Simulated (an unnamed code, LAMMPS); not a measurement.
## Ionic liquid ethylpyridinium Br- with water at 450 K (195 atoms): a reference run and its variants

Density of this cell: 1.21 g/cm³. The cell holds 195 atoms: 63 C, 9 N, 106 H, 8 O and 9 Br. Its edges and angles: a = 13.613 Å, b = 13.613 Å, c = 13.613 Å, α = 90.0°, β = 90.0°, γ = 90.0°. 9 ethylpyridinium, 9 Br-, 8 H2O placed at random, at 1.21 g/cm³; overlaps pushed apart, then 10 ps at 700 K with Joung-Cheatham ions (J. Phys. Chem. B 112, 9020 (2008)); MMFF94 bonds, angles, torsions, charges and radii (Halgren, J. Comput. Chem. 17, 490 (1996)) in harmonic and 12-6 forms; SPC/E water (Berendsen, Grigera and Straatsma, J. Phys. Chem. 91, 6269 (1987)); charges of ions scaled by 0.8. Snapshot after 30 ps at 450 K and fixed volume.

Geometry: as built.

Reference run: Kohn-Sham DFT, PBE+D4, PAW (set soft_2), plane waves (unnamed code), cutoff 420 eV, Γ point, gaussian smearing of 0.05 eV.

| Quantity | Value |
| --- | --- |
| r.m.s. force component | 1.176 eV/Å |
| pressure | 0.5139 GPa |
| gap (highest filled to lowest empty level) | 1.013 eV |
| SCF cycles | 10 |
| time | 45 s on 4 threads of Arm Neoverse V2, shared host |

Q: Estimate how much each variant changes the results, and its time and memory.
- cutoff 350 eV
- k-mesh 2×2×2
- functional BLYP+D4
- functional PBEsol+D4
- hamiltonian.xc = "rpbe" and scf.mixing.preconditioner = "local_kerker"

Differences are against the plane-wave reference (Kohn-Sham DFT, PBE+D4, PAW (set soft_2), plane waves), whose r.m.s. force component is 1.18 eV/Å. Energies are set beside the reference only for runs with its functional, potentials and electron count. The program adds a Pulay correction for the finite basis to its stress, so pressure follows the cutoff otherwise than in a code without one. Times are for 4 threads of Arm Neoverse V2, shared host. The reference's time includes grids, which some other runs skip.

| run | Δ force, r.m.s. (meV/Å) | share of r.m.s. force (%) | Δ energy (meV/atom) | Δ pressure (GPa) | Δ gap (eV) | cycles | time | host memory (GiB) |
| --- | --- | --- | --- | --- | --- | --- | --- | --- |
| reference | - | - | - | - | - | 10 | 45 s | 3.4 |
| cutoff 350 eV | 19.5 | 1.66 | 20.4 | 0.120 | 0.0029 | 10 | 35 s | 2.7 |
| k-mesh 2×2×2 | 0.881 | 0.075 | -0.0143 | -3.0e-4 | -0.0053 | 10 | 9.6 min | 7.4 |
| functional BLYP+D4 | 117 | 9.92 | - | -0.0283 | -0.0351 | 20 | 84 s | 3.4 |
| functional PBEsol+D4 | 124 | 10.6 | - | -0.308 | 0.038 | 11 | 46 s | 3.4 |
| hamiltonian.xc = "rpbe" and scf.mixing.preconditioner = "local_kerker" | 70.3 | 5.98 | - | 0.369 | -0.0395 | 11 | 44 s | 3.4 |

Among the changes of functional, dispersion, potentials or spin set against this reference that can be judged, functional PBEsol+D4 moves the forces most, by 124 meV/Å r.m.s. (11 %). Left aside, for changing more than the model or being in doubt: hamiltonian.xc = "rpbe" and scf.mixing.preconditioner = "local_kerker" (70 meV/Å). Among numerical settings the force difference runs from 0.88 meV/Å (k-mesh 2×2×2) to 20 meV/Å (cutoff 350 eV). 

[Hosts, paths, dates, database ids (printed as entryN), source tags and the programs' standing remarks are cut or masked in the printed files.]

[The MMFF94 radii named for the starting cell were scaled by 0.96; in molecules described by MMFF94, hydrogen bound to N, O or S took a small fixed 12-6 site in their place.]
